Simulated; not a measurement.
# The substitutional impurity Cd_Sr in SrO (Fm-3m) at charge −1

Aim: the structure, spin and electronic states of Cd_Sr in SrO (Fm-3m) with charge −1. The model is a cell of 54 host atoms with 1 Sr taken out and 1 Cd put in.

Program: an electronic-structure code. Level of theory: plane-wave PAW DFT, r2SCAN; relaxation and single points of a defect supercell at fixed charge in a uniform background. Results are calculated unless marked as measured.

## (1) Set-up

The cell holds 54 atoms: 26 Sr, 27 O and 1 Cd. Its edges and angles: a = 10.947 Å, b = 10.947 Å, c = 10.947 Å, α = 60.0°, β = 60.0°, γ = 60.0°. It derives from SrO (space group Fm-3m). Nearest the centre at fractional (0.500, 0.500, 0.500): Cd27 at 0.00 Å, O30 at 2.58 Å, O36 at 2.58 Å, O52 at 2.58 Å, O48 at 2.58 Å, O46 at 2.58 Å, O34 at 2.58 Å, Sr11 at 3.65 Å. The cell carries charge −1.

Coordinates:

```xyz
54
Lattice="0.0000 7.7404 7.7404 7.7404 0.0000 7.7404 7.7404 7.7404 0.0000" Properties=species:S:1:pos:R:3 pbc="T T T"
Sr    2.5801    2.5801    2.5801
O     0.0000    0.0000    0.0000
Sr    5.1603    5.1603    2.5801
O     2.5801    2.5801    0.0000
Sr    7.7404    7.7404    2.5801
O     5.1603    5.1603    0.0000
Sr    5.1603    2.5801    5.1603
O     2.5801    0.0000    2.5801
Sr    7.7404    5.1603    5.1603
O     5.1603    2.5801    2.5801
Sr   10.3205    7.7404    5.1603
O     7.7404    5.1603    2.5801
Sr    7.7404    2.5801    7.7404
O     5.1603    0.0000    5.1603
Sr   10.3205    5.1603    7.7404
O     7.7404    2.5801    5.1603
Sr   12.9007    7.7404    7.7404
O    10.3205    5.1603    5.1603
Sr    2.5801    5.1603    5.1603
O     0.0000    2.5801    2.5801
Sr    5.1603    7.7404    5.1603
O     2.5801    5.1603    2.5801
Sr    7.7404   10.3205    5.1603
O     5.1603    7.7404    2.5801
Sr    5.1603    5.1603    7.7404
O     2.5801    2.5801    5.1603
Cd    7.7404    7.7404    7.7404
O     5.1603    5.1603    5.1603
Sr   10.3205   10.3205    7.7404
O     7.7404    7.7404    5.1603
Sr    7.7404    5.1603   10.3205
O     5.1603    2.5801    7.7404
Sr   10.3205    7.7404   10.3205
O     7.7404    5.1603    7.7404
Sr   12.9007   10.3205   10.3205
O    10.3205    7.7404    7.7404
Sr    2.5801    7.7404    7.7404
O     0.0000    5.1603    5.1603
Sr    5.1603   10.3205    7.7404
O     2.5801    7.7404    5.1603
Sr    7.7404   12.9007    7.7404
O     5.1603   10.3205    5.1603
Sr    5.1603    7.7404   10.3205
O     2.5801    5.1603    7.7404
Sr    7.7404   10.3205   10.3205
O     5.1603    7.7404    7.7404
Sr   10.3205   12.9007   10.3205
O     7.7404   10.3205    7.7404
Sr    7.7404    7.7404   12.9007
O     5.1603    5.1603   10.3205
Sr   10.3205   10.3205   12.9007
O     7.7404    7.7404   10.3205
Sr   12.9007   12.9007   12.9007
O    10.3205   10.3205   10.3205
```

Screening for the image-charge correction: ε∞ = 3.86, ε0 = 21.43, computed on the host (DFPT, PBEsol, on the r2SCAN cell), and a cell off the functional's own equilibrium shifts the ionic part.

The cell's shortest repeat is 10.9 Å.

The total moment is held at 1 μB.

## (2) Relaxing the atoms, r2SCAN

Each atom starts 0.05 Å or so off its site in a random direction: a symmetric start keeps its symmetry, and would miss off-centre moves and Jahn–Teller distortions. Forces are taken at one point at (¼, ¼, ¼). The cell holds 1 electron more than the neutral one, with a uniform background that keeps it neutral on the whole. The electron count is odd, so at least one spin is unpaired; this run locks the moment at 1 μB.

qm1_M1.relax/input.yaml

```yaml
crystal:
  lattice:
    - [0.0, 2.58013597, 2.58013597]
    - [2.58013597, 0.0, 2.58013597]
    - [2.58013597, 2.58013597, 0.0]
  atoms:
    - { symbol: Sr, position: [0.5, 0.5, 0.5] }
    - { symbol: O, position: [0.0, 0.0, 0.0] }
  supercell: [3, 3, 3]
  defects: [{ substitution: { at: 26, symbol: Cd } }]
total_charge: -1
basis:
  ecutwfc: 500
  xc_grid: 2
hamiltonian:
  xc: r2scan
  pseudopotentials: { kind: paw, paw: { folder: soft_1 } }
kpoints:
  mp_grid: { grid: [1, 1, 1], shift: [0.25, 0.25, 0.25] }
magnetization:
  spin_polarized: true
  initial_magnetization: 1
  spin_locking: { lock_magnetization: hard }
scf:
  occupations: { method: fixed }
  max_iter: 80
output:
  forces: true
  charged_corrections: { epsilon: 3.86, static_epsilon: 21.43 }
relax:
  f_tol: 0.02
  max_steps: 80
  random_displacement: { amplitude: 0.05, seed: 9373 }
checkpoint:
  write: "../qm1_M1.relax.run"
  compress: false
  write_wavefunctions: true
  write_every: 100000
```

Started as:

```console
> dft run input.yaml --threads 4 --pin off --max-ram 15073MiB --backend cpu --events-out ev --progress --plain --runs-dir out
```

Numbers of over 12 decimals in the logs are rounded to 6 here.

What it wrote:

```text
[... repeated set-up lines and file paths are left out, and long positions are rounded to six places ...]
Warning: This run holds its total moment fixed (magnetization.spin_locking.lock_magnetization: hard) and mixes its density by anderson or broyden (scf.mixing.algorithm, typed or taken by auto). [...]
Engine: dft, aarch64-unknown-linux-gnu
Pseudopotentials: kind: paw
Pseudopotential: Sr, paw, valence charge 10, recommended cutoff 500 eV (meta_gga), soft_1/Sr.paw
Pseudopotential: O, paw, valence charge 6, recommended cutoff 500 eV (meta_gga), soft_1/O.paw
Pseudopotential: Cd, paw, valence charge 20, recommended cutoff 500 eV (meta_gga), soft_1/Cd.paw
Functional definition: r2SCAN
  parameter k0 = 0.174
  parameter k1 = 0.065
  parameter a1 = 4.9479
  exchange = r2scan_x(k0 = k0, k1 = k1, a1 = a1)
  correlation = r2scan_c
Crystal: 54 atoms, lattice volume = 927.516 Å³
Basis set: ecut = 500 eV, 23505 PW (Γ), exchange–correlation on 160×160×160 points (8 copies of the dense FFT grid, shifted against one another)
Bands: 276, of which v1, the nominal top of the filled ones, is band 222 counted from 1 (221 counted from 0)
Symmetry: 1 space group operations
k-points: 1
Non-local potential: Sr, projectors of the file, l = 0: 3, l = 1: 2, l = 2: 2
Non-local potential: O, projectors of the file, l = 0: 2, l = 1: 2, l = 2: 1
Non-local potential: Cd, projectors of the file, l = 0: 3, l = 1: 2, l = 2: 2, l = 3: 1
PAW form: soft (Blöchl's): semilocal exchange-correlation on the pseudo side does not see the compensation charge
PAW frozen core: Sr, regenerated for the run's functional (the file was generated under x = pbe(κ = 0.804, μ = 0.219515), c = pbe(β = 0.066725))
PAW frozen core: O, regenerated for the run's functional (the file was generated under x = pbe(κ = 0.804, μ = 0.219515), c = pbe(β = 0.066725))
PAW frozen core: Cd, regenerated for the run's functional (the file was generated under x = pbe(κ = 0.804, μ = 0.219515), c = pbe(β = 0.066725))
PAW one-centre angular grid: Sr, 302 points (default); XC on 160 Gauss nodes
PAW one-centre angular grid: O, 302 points (default); XC on 160 Gauss nodes
PAW one-centre angular grid: Cd, 590 points (default); XC on 160 Gauss nodes
Initial density: superposition of atomic densities (chi_scale 0.1, normalization cell, long waves kept (reshape's long-wave potential 0.10 eV rms))
Starting moments: Σ|m| = 1 μB on 54 of 54 sites
Initial wavefunctions: pseudopotential atomic-orbital guess
Functional: x = r2scan, c = r2scan; τ floored in thin density (d = 2e-4 eV/Å³)
SCF iter   1: F=—  HF=-116130.964317 eV  |F-HF|=—  |Δ(HF+E_count)|=         —  Δρ=3.99e-2 (↑3.99e-2 ↓3.92e-2)  dr2=5.07e1  dr2_τ=4.90e-1  dr2_m=9.59e-3  M=1.000 μB ∫|m|=1.019 μB  β_m=1.20  ethr=3.10e-3  ⟨swp⟩=9.0  Hψ=2598  notcnv=0  defer=102
preconditioner: auto → Resta (q_TF=auto, 2.412 Å⁻¹)  ε∞=3.3  [insulator: Δε(μ)=0.016 eV  Ē_g=15.700 eV  n_scr=228 (ndim 8)  ℏωp=23.9 eV  f_vac=0.000  ε∞_Penn≈3.3]
spin=Collinear: Resta preconditioning applied to the charge; magnetization (m = ρ↑ − ρ↓) channel mixes plain (no charge-response kernel on spin).
SCF iter   2: F=—  HF=-116126.619175 eV  |F-HF|=—  |Δ(HF+E_count)|=    4.35e0  Δρ=1.60e-2 (↑1.60e-2 ↓1.59e-2)  dr2=1.11e1  dr2_τ=1.97e-1  dr2_m=4.07e-4  M=1.000 μB ∫|m|=1.102 μB  β_m=1.20  ethr=3.10e-3  ⟨swp⟩=3.5  Hψ=1771  notcnv=0  defer=102  κ⁻¹=1.0e0(r=1)
SCF iter   3: F=—  HF=-116126.737265 eV  |F-HF|=—  |Δ(HF+E_count)|=   1.18e-1  Δρ=1.00e-2 (↑9.89e-3 ↓1.00e-2)  dr2=4.34e0  dr2_τ=3.75e-2  dr2_m=2.31e-2  M=1.000 μB ∫|m|=1.093 μB  β_m=1.20  ethr=2.50e-3  ⟨swp⟩=2.0  Hψ=540  notcnv=0  defer=102  κ⁻¹=6.0e-2(r=2)
SCF iter   4: F=—  HF=-116127.828777 eV  |F-HF|=—  |Δ(HF+E_count)|=    1.09e0  Δρ=5.73e-3 (↑5.73e-3 ↓5.57e-3)  dr2=1.30e0  dr2_τ=1.08e-2  dr2_m=1.70e-2  M=1.000 μB ∫|m|=1.183 μB  β_m=1.20  ethr=9.79e-4  ⟨swp⟩=3.0  Hψ=853  notcnv=0  defer=102  κ⁻¹=1.5e-2(r=3)
SCF iter   5: F=—  HF=-116128.152356 eV  |F-HF|=—  |Δ(HF+E_count)|=   3.24e-1  Δρ=2.63e-3 (↑2.27e-3 ↓2.63e-3)  dr2=1.51e-1  dr2_τ=2.49e-3  dr2_m=7.50e-3  M=1.000 μB ∫|m|=1.105 μB  β_m=1.20  ethr=2.93e-4  ⟨swp⟩=4.0  Hψ=985  notcnv=0  defer=103  κ⁻¹=5.0e-3(r=4)
SCF iter   6: F=—  HF=-116128.197570 eV  |F-HF|=—  |Δ(HF+E_count)|=   4.52e-2  Δρ=1.37e-3 (↑1.37e-3 ↓1.28e-3)  dr2=4.53e-2  dr2_τ=8.00e-4  dr2_m=3.25e-4  M=1.000 μB ∫|m|=1.074 μB  β_m=1.20  ethr=3.40e-5  ⟨swp⟩=4.0  Hψ=646  notcnv=0  defer=105  κ⁻¹=1.2e-3(r=5)
SCF iter   7: F=—  HF=-116128.212167 eV  |F-HF|=—  |Δ(HF+E_count)|=   1.46e-2  Δρ=6.32e-4 (↑6.17e-4 ↓6.32e-4)  dr2=1.04e-2  dr2_τ=2.11e-4  dr2_m=1.06e-4  M=1.000 μB ∫|m|=1.065 μB  β_m=1.20  ethr=1.02e-5  ⟨swp⟩=3.5  Hψ=723  notcnv=0  defer=105  κ⁻¹=1.8e-4(r=6)
SCF iter   8: F=—  HF=-116128.217128 eV  |F-HF|=—  |Δ(HF+E_count)|=   4.96e-3  Δρ=2.33e-4 (↑2.32e-4 ↓2.33e-4)  dr2=1.32e-3  dr2_τ=3.54e-5  dr2_m=1.30e-5  M=1.000 μB ∫|m|=1.070 μB  β_m=1.20  ethr=2.34e-6  ⟨swp⟩=2.0  Hψ=770  notcnv=0  defer=105  κ⁻¹=5.6e-5(r=7)
SCF iter   9: F=—  HF=-116128.219674 eV  |F-HF|=—  |Δ(HF+E_count)|=   2.55e-3  Δρ=1.06e-4 (↑1.01e-4 ↓1.06e-4)  dr2=2.45e-4  dr2_τ=5.59e-6  dr2_m=3.43e-6  M=1.000 μB ∫|m|=1.071 μB  β_m=1.20  ethr=2.98e-7  ⟨swp⟩=4.0  Hψ=988  notcnv=0  defer=105  κ⁻¹=3.5e-6(r=8)
SCF iter  10: F=—  HF=-116128.219761 eV  |F-HF|=—  |Δ(HF+E_count)|=   8.67e-5  Δρ=5.76e-5 (↑5.76e-5 ↓5.41e-5)  dr2=5.59e-5  dr2_τ=1.77e-6  dr2_m=9.58e-7  M=1.000 μB ∫|m|=1.070 μB  β_m=1.20  ethr=5.53e-8  ⟨swp⟩=2.0  Hψ=899  notcnv=0  defer=105  κ⁻¹=1.2e-5(r=8)
SCF iter  11: F=—  HF=-116128.219805 eV  |F-HF|=—  |Δ(HF+E_count)|=   4.46e-5  Δρ=2.06e-5 (↑2.03e-5 ↓2.06e-5)  dr2=7.40e-6  dr2_τ=2.38e-7  dr2_m=7.89e-8  M=1.000 μB ∫|m|=1.070 μB  β_m=1.20  ethr=2.26e-9  ⟨swp⟩=3.5  Hψ=2068  notcnv=0  κ⁻¹=3.1e-6(r=8)
SCF iter  12: F=-116128.219810 eV  HF=-116128.219809 eV  |F-HF|=7.16e-7  |Δ(HF+E_count)|=   3.92e-6  Δρ=1.07e-5 (↑1.07e-5 ↓1.00e-5)  dr2=2.25e-6  dr2_τ=6.54e-8  dr2_m=2.46e-8  M=1.000 μB ∫|m|=1.070 μB  ethr=1.67e-9  ⟨swp⟩=3.0  Hψ=1415  notcnv=0
SCF 1 converged in 12 iterations: F = -116128.219810 eV  dr2 = 2.25e-6
  greatest PAW one-centre occupation: 1.002 electrons in one spin orbital (limit 2), on the Cd atom at site 26 (counted from 0), in its partial waves of l = 0
relax step   1: F+E_penalty+E_count = -116128.21980994 eV  Δ(F+E_penalty+E_count) = +0.000e0 eV  max|allowed force component| = 9.969e-1 eV/Å  Δτ_max = 0.0000 Å  (12 SCF iters, dr2 threshold 1.00e-5 eV, accepted)
[... the SCF cycles and remarks between the steps are left out from here to the last step ...]
[...]
SCF iter   5: F=—  HF=-116129.335096 eV  |F-HF|=—  |Δ(HF+E_count)|=   1.73e-3  Δρ=2.30e-5 (↑2.25e-5 ↓2.30e-5)  dr2=1.39e-5  dr2_τ=2.54e-7  dr2_m=1.54e-7  M=1.000 μB ∫|m|=1.127 μB  β_m=1.20  ethr=1.68e-8  ⟨swp⟩=2.0  Hψ=896  notcnv=0  defer=99  κ⁻¹=2.2e-4(r=4)
SCF iter   6: F=—  HF=-116129.335099 eV  |F-HF|=—  |Δ(HF+E_count)|=   3.51e-6  Δρ=8.64e-6 (↑8.64e-6 ↓6.82e-6)  dr2=2.19e-6  dr2_τ=3.65e-8  dr2_m=6.65e-8  M=1.000 μB ∫|m|=1.127 μB  β_m=1.20  ethr=3.14e-9  ⟨swp⟩=2.0  Hψ=896  notcnv=0  defer=99  κ⁻¹=5.9e-5(r=5)
SCF iter   7: F=—  HF=-116129.335100 eV  |F-HF|=—  |Δ(HF+E_count)|=   5.40e-7  Δρ=4.92e-6 (↑4.92e-6 ↓4.61e-6)  dr2=7.44e-7  dr2_τ=9.85e-9  dr2_m=6.01e-9  M=1.000 μB ∫|m|=1.127 μB  β_m=1.20  ethr=4.93e-10  ⟨swp⟩=2.0  Hψ=896  notcnv=0  defer=99  κ⁻¹=9.0e-6(r=6)
SCF iter   8: F=—  HF=-116129.335100 eV  |F-HF|=—  |Δ(HF+E_count)|=   1.50e-7  Δρ=2.39e-6 (↑2.20e-6 ↓2.39e-6)  dr2=8.27e-8  dr2_τ=1.96e-9  dr2_m=1.06e-9  M=1.000 μB ∫|m|=1.127 μB  β_m=1.20  ethr=2.26e-11  ⟨swp⟩=3.0  Hψ=2004  notcnv=0  κ⁻¹=1.4e-6(r=7)
SCF iter   9: F=—  HF=-116129.335100 eV  |F-HF|=—  |Δ(HF+E_count)|=   4.16e-8  Δρ=1.43e-6 (↑1.43e-6 ↓1.32e-6)  dr2=3.15e-8  dr2_τ=6.18e-10  dr2_m=4.48e-10  M=1.000 μB ∫|m|=1.127 μB  β_m=1.20  ethr=1.87e-11  ⟨swp⟩=3.0  Hψ=1176  notcnv=0  κ⁻¹=3.4e-7(r=8)
SCF iter  10: F=-116129.335100 eV  HF=-116129.335100 eV  |F-HF|=7.57e-10  |Δ(HF+E_count)|=   1.74e-8  Δρ=3.00e-7 (↑2.84e-7 ↓3.00e-7)  dr2=1.33e-9  dr2_τ=3.64e-11  dr2_m=1.49e-10  M=1.000 μB ∫|m|=1.127 μB  ethr=7.11e-12  ⟨swp⟩=4.0  Hψ=1446  notcnv=0
SCF 7 converged in 10 iterations: F = -116129.335100 eV  dr2 = 1.33e-9
relax step   7: F+E_penalty+E_count = -116129.33510021 eV  Δ(F+E_penalty+E_count) = -1.504e-4 eV  max|allowed force component| = 1.702e-2 eV/Å  Δτ_max = 0.0273 Å  (10 SCF iters, accepted)
NSCF: frozen V_eff on 1 k-points
the band table was solved once a step of the walk had ended and its energy, with any forces and stress, was formed, with the checks that follow a solve (2815 applications of the Hamiltonian). They found nothing against the state; [...]
iter 1 solved again at ethr=1.00e-12 eV; its pass at ethr=3.10e-3 eV (dr2=1.45e-9 eV) is discarded
SCF iter   1: F=—  HF=-116129.335100 eV  |F-HF|=—  |Δ(HF+E_count)|=         —  Δρ=3.00e-7 (↑2.84e-7 ↓3.00e-7)  dr2=1.34e-9  dr2_τ=3.66e-11  dr2_m=1.48e-10  M=1.000 μB ∫|m|=1.127 μB  β_m=1.20  ethr=1.00e-12  ⟨swp⟩=2.0  Hψ=1963  notcnv=0
SCF iter   2: F=-116129.335100 eV  HF=-116129.335100 eV  |F-HF|=3.78e-10  |Δ(HF+E_count)|=  8.73e-10  Δρ=1.94e-7 (↑1.93e-7 ↓1.94e-7)  dr2=7.48e-10  dr2_τ=1.82e-11  dr2_m=9.35e-12  M=1.000 μB ∫|m|=1.127 μB  ethr=1.00e-12  ⟨swp⟩=2.0  Hψ=989  notcnv=0
SCF 8 converged in 2 iterations: F = -116129.335100 eV  dr2 = 7.48e-10
NSCF: frozen V_eff on 1 k-points
the band table was solved once a step of the walk had ended and its energy, with any forces and stress, was formed, with the checks that follow a solve (1928 applications of the Hamiltonian). They found nothing against the state; [...]
SCF converged after 2 iterations
Stability not checked: this state was not tested for a lower state beside it, because the mixer in use, unlike msr1, does not test its closes by its own steps (another_mixer; see scf.mixing.algorithm and scf.lower_state_search)
Magnetization: 1.0000 μB (222.0000 up, 221.0000 down)
Absolute magnetization: 1.1347 μB (∫|ρ↑−ρ↓|, with the PAW one-centre terms)
Spin contamination: 0.0026 ħ² per cell (⟨S²⟩ above its minimum at these occupations)
Per-site moments (μB) at R_I (Å): [(0.000111929, 1.062302), (0.00780941, 1.056777), (9.607390637174602e-5, 1.063008), [... 51 left out ...]
Free energy (F): -116129.335100 eV
Harris-Foulkes:  -116129.335100 eV  (|F-HF|=3.78e-10)
Internal energy: -116129.335100 eV  (E = F + TS)
E sigma→0 (E₀):  -116129.335100 eV
Fermi energy:    10.267472 (↑ 10.267472, ↓ 7.553133) eV
--- Per-component energies (eV) ---
  E_band       = -2336.982226
  E_kinetic    = 11170.062166
  E_local      = -27369.319565  (includes V_loc(G=0)·N_el)
  E_nonlocal   = 7567.734768
  E_hartree    = 8139.701158
  E_xc         = -6418.626199
  E_vxc        = -7503.129125  (∫ρ·V_xc dr)
  E_paw        = -79070.967420  (= ΣΔE_a)
  E_vpaw       = -2915.286469  (= ΣTr[D̂ρ^β])
  E_aug_tail   = 0.007438  (compensation charges beyond the density's cutoff)
  E_vtau       = 433.546402  (kinetic-family band-sum trace: ∫τ·v_τ [+ j·A + Jᵃ·Aᵃ] dr)
  E_ewald      = -30142.703330
  E_core_change = -5.224116  (= ΣΔE_core)
  E_smearing   = -0.000000  (= −TS)
  E_closure    = -0.000000  (closes the sum)
  E_deformation_potential = -18.433697  (in the stress; not in F)
  Σ components = -116129.335100   (vs F -116129.335100, Δ=0.00e0)
--- Forces (eV/Å), atoms counted from 1 ---
  atom   1  Sr    -0.00119091    -0.00130709     0.00451325
  atom   2  O      0.00339306     0.00268452    -0.00206377
  [... 6 atoms left out ...]
  atom   9  Sr     0.00401151     0.01191479    -0.00677912
  [... 1 atom left out ...]
  atom  11  Sr    -0.01484140     0.00287793     0.01709182
  [... 3 atoms left out ...]
  atom  15  Sr     0.00693364     0.01446337    -0.00257571
  [... 11 atoms left out ...]
  atom  27  Cd     0.01645686     0.01145486    -0.01421952
  [... 2 atoms left out ...]
  atom  30  O     -0.00576334    -0.00456162    -0.01186944
  [... 3 atoms left out ...]
  atom  34  O     -0.00548444     0.00350813     0.00481889
  [... 1 atom left out ...]
  atom  36  O      0.01381946    -0.00420300     0.00583837
  [... 9 atoms left out ...]
  atom  46  O      0.00556613    -0.00351991     0.00356766
  [... 1 atom left out ...]
  atom  48  O     -0.00503128     0.01174927     0.00575016
  [... 3 atoms left out ...]
  atom  52  O     -0.00456168    -0.00345911    -0.00472920
  [... 2 atoms left out ...]
  max |Σ_I F_I| component: 1.74e-2 eV/Å
--- Charged-cell corrections in eV (Makov–Payne, q = -1.000 e, ε = 21.430) ---
  F (periodic)     = -116129.335100  (uncorrected; the corrections below are reported, never added to it)
  E_corr1          = +0.099502  (monopole, q²α_M/2εL)
  F Makov-Payne    = -116129.235598  (F + E_corr1; no measured alignment; for a localised charge, not one spread in a band: unchecked)
  no potential alignment in this run, which stands beside a crystal: run the host's input off dft write-host-input, and read the two finished runs by dft place-levels (neither reads a slab, a wire or a sheet, whose cell leaves a vacuum)
--- Band table (eV) ---
  k-point 0 ↑: bands = ["-95.3876", "-55.5335", "-55.5330", "-55.5329", [... 268 left out ...] "15.5513", "15.5904", "15.5906", "15.7881"]
  k-point 0 ↓: bands = ["-95.3668", "-55.5116", "-55.5114", "-55.5112", [... 268 left out ...] "15.5595", "15.5968", "15.5971", "15.8168"]
--- Relaxed structure (7 steps of the walk, 7 accepted, 0 SCFs on fresh bases) ---
  F+E_penalty+E_count = -116129.33510021 eV   max|allowed force component| = 1.702e-2 eV/Å
  atoms:
    - { symbol: Sr, position: [0.165962, 0.165925, 0.166952] }
    - { symbol: O, position: [0.000106, -0.000165, -0.000838] }
    [... 6 atoms left out ...]
    - { symbol: Sr, position: [0.169688, 0.499985, 0.500032] }
    [... 1 atom left out ...]
    - { symbol: Sr, position: [0.168981, 0.499471, 0.831044] }
    [... 3 atoms left out ...]
    - { symbol: Sr, position: [0.169591, 0.829428, 0.500003] }
    [... 11 atoms left out ...]
    - { symbol: Cd, position: [0.498091, 0.498742, 0.503821] }
    [... 2 atoms left out ...]
    - { symbol: O, position: [0.324354, 0.324413, 0.675851] }
    [... 3 atoms left out ...]
    - { symbol: O, position: [0.322457, 0.676322, 0.323921] }
    [... 1 atom left out ...]
    - { symbol: O, position: [0.324539, 0.674275, 0.675740] }
    [... 9 atoms left out ...]
    - { symbol: O, position: [0.676587, 0.322250, 0.323586] }
    [... 1 atom left out ...]
    - { symbol: O, position: [0.674533, 0.324283, 0.676042] }
    [... 3 atoms left out ...]
    - { symbol: O, position: [0.676456, 0.676505, 0.323778] }
    [... 2 atoms left out ...]
```

Run time: 6.4 min. Hardware: 4 threads of Arm Neoverse V1, shared host; peak memory 4 GiB; 25 min of CPU time.

Relaxation path:

| step | energy less that of the first step (eV) | largest force component (eV/Å) |
| --- | --- | --- |
| 1 | 0.0000 | 0.9969 |
| 2 | -0.1455 | 1.3528 |
| 3 | -1.0911 | 0.1417 |
| 4 | -1.1069 | 0.1376 |
| 5 | -1.1151 | 0.0198 |
| 6 | -1.1151 | 0.0199 |
| 7 | -1.1153 | 0.0170 |

The atoms that moved most (Å, from the sites as typed, ahead of the random displacement, the mean shift of all atoms taken out):

| atom | dx | dy | dz | length |
| --- | --- | --- | --- | --- |
| O46 | -0.160 | 0.002 | -0.002 | 0.160 |
| O52 | 0.003 | 0.002 | 0.159 | 0.159 |
| O34 | 0.003 | -0.157 | -0.003 | 0.157 |
| O48 | 0.003 | 0.134 | -0.002 | 0.134 |
| O30 | 0.003 | 0.002 | -0.132 | 0.132 |
| O36 | 0.130 | 0.003 | -0.002 | 0.130 |
| Sr43 | 0.033 | 0.001 | -0.034 | 0.047 |
| Sr25 | 0.033 | 0.034 | -0.001 | 0.047 |

The largest force component ends at 0.0170 eV/Å, within the tolerance of 0.02 eV/Å. The energy fell by 1.12 eV, counted from the randomly displaced start.

Neighbours of Cd27 at the end:

| atom | distance (Å) |
| --- | --- |
| O36 | 2.689 |
| O30 | 2.694 |
| O48 | 2.699 |
| O34 | 2.752 |
| O52 | 2.757 |
| O46 | 2.761 |
| Sr11 | 3.592 |
| Sr29 | 3.593 |
| Sr23 | 3.595 |
| Sr15 | 3.608 |
| Sr33 | 3.609 |
| Sr9 | 3.609 |
| Sr45 | 3.611 |
| Sr21 | 3.611 |
| Sr39 | 3.613 |
| Sr31 | 3.626 |

[end of part 1 of 3]

[Logs are printed without paths, hosts, clocks, repeated set-up lines and the standing remarks that a program may print on its own settings, such as how far it seeks lower states.]

[Hosts, paths, dates, database ids (printed as entryN), source tags and the programs' standing remarks are cut or masked in the printed files.]

[A defect's name tells the site on which it was built; relaxed atoms can leave that site.]

[For some hosts the program warned that the k-mesh of the response run may be too coarse for force constants and the static dielectric constant; such warnings are not shown here.]
